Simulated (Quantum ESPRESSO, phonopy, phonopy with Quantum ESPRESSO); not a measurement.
Computed results, one entry a study.

```cif
data_inp
_symmetry_space_group_name_H-M 'F-43m'
_symmetry_Int_Tables_number 216
_cell_length_a 5.8071
_cell_length_b 5.8071
_cell_length_c 5.8071
_cell_angle_alpha 90.000
_cell_angle_beta 90.000
_cell_angle_gamma 90.000
_cell_volume 195.83
loop_
_atom_site_label
_atom_site_type_symbol
_atom_site_symmetry_multiplicity
_atom_site_Wyckoff_symbol
_atom_site_fract_x
_atom_site_fract_y
_atom_site_fract_z
_atom_site_occupancy
In1 In 4 a 0.00000 0.00000 0.00000 1
P1 P 4 d 0.25000 0.25000 0.75000 1
_calc_subject 'InP (F-43m): a volume series of phonon spectra'
_calc_method 'DFT LDA, scalar-relativistic, plane waves, GBRV ultrasoft pseudopotentials'
_calc_program 'Quantum ESPRESSO 7.5, phonopy with Quantum ESPRESSO 4.10.0 / 7.5 and phonopy 4.10.0'
_calc_settings_of_one_run 'cutoff 40 Ry, 6×6×6 k-mesh, fixed occupations, 2×2×2 supercell, supercell k mesh 3×3×3, displacement 0.02 Å'
_calc_notes 'The database entry behind the starting cell differs from later determinations by our own check (0.1 to 0.3 % short, probably kX units). The q-mesh is coarse, and the expansion can converge slowly with it. The printed pressures lie 0.62 GPa below −dE/dV of the same runs on average, in a series that spans 5.6 GPa: energy and stress disagree, as they do when the basis is incomplete, so the pressures are not converged.'
_calc_volume_expansion_coefficient_at_300_k '8.95 1e-6/K'
_calc_isothermal_bulk_modulus_at_300_k '67.56 GPa'
_calc_c_p_at_300_k '22.60 J/mol-atom/K'
_calc_grueneisen_parameter_at_300_k '0.401'
_calc_mean_mode_grueneisen_parameter_at_300_k '0.335'
```

Measured cost of this study's runs, whether or not they are used above (LDA, InP, cutoff 40 Ry), on shared hosts:

| program | run | atoms | k-mesh | supercell | hardware | runs | wall time |
| --- | --- | --- | --- | --- | --- | --- | --- |
| Quantum ESPRESSO's pw.x | SCF | 2 | 6×6×6 | – | 4 MPI ranks of Arm Neoverse N1 | 1 | 3.8 s |
| Quantum ESPRESSO's pw.x | cell relaxation | 2 | 10×10×10 | – | 4 MPI ranks of Arm Neoverse N1 | 1 | 37 s |
| Quantum ESPRESSO's pw.x | SCF | 2 | 10×10×10 | – | 4 MPI ranks of Arm Neoverse N1 | 6 | 8 to 8.8 s each |
| Quantum ESPRESSO's ph.x | phonons by linear response | 2 | 10×10×10 | – | 4 MPI ranks of Arm Neoverse N1 | 6 | 2.1 to 2.2 min each |
| Quantum ESPRESSO's pw.x | SCF | 16 in the unit cell | 3×3×3 | 2×2×2 | 2 MPI ranks of Arm Neoverse N1 | 4 | 6 to 6.5 min each |
| Quantum ESPRESSO's pw.x | SCF | 16 in the unit cell | 4×4×4 | 2×2×2 | 2 MPI ranks of Arm Neoverse N1 | 3 | 14 to 16 min each |

Each time is that of one step. Some steps read the files of earlier runs, which need not all be listed here.

[Logs are printed without paths, hosts, clocks, repeated set-up lines and the standing remarks that a program may print on its own settings, such as how far it seeks lower states.]

[Hosts, paths, dates, database ids (printed as entryN), source tags and the programs' standing remarks are cut or masked in the printed files.]

[A step with changed settings may run another functional than the one named; its input shows which.]
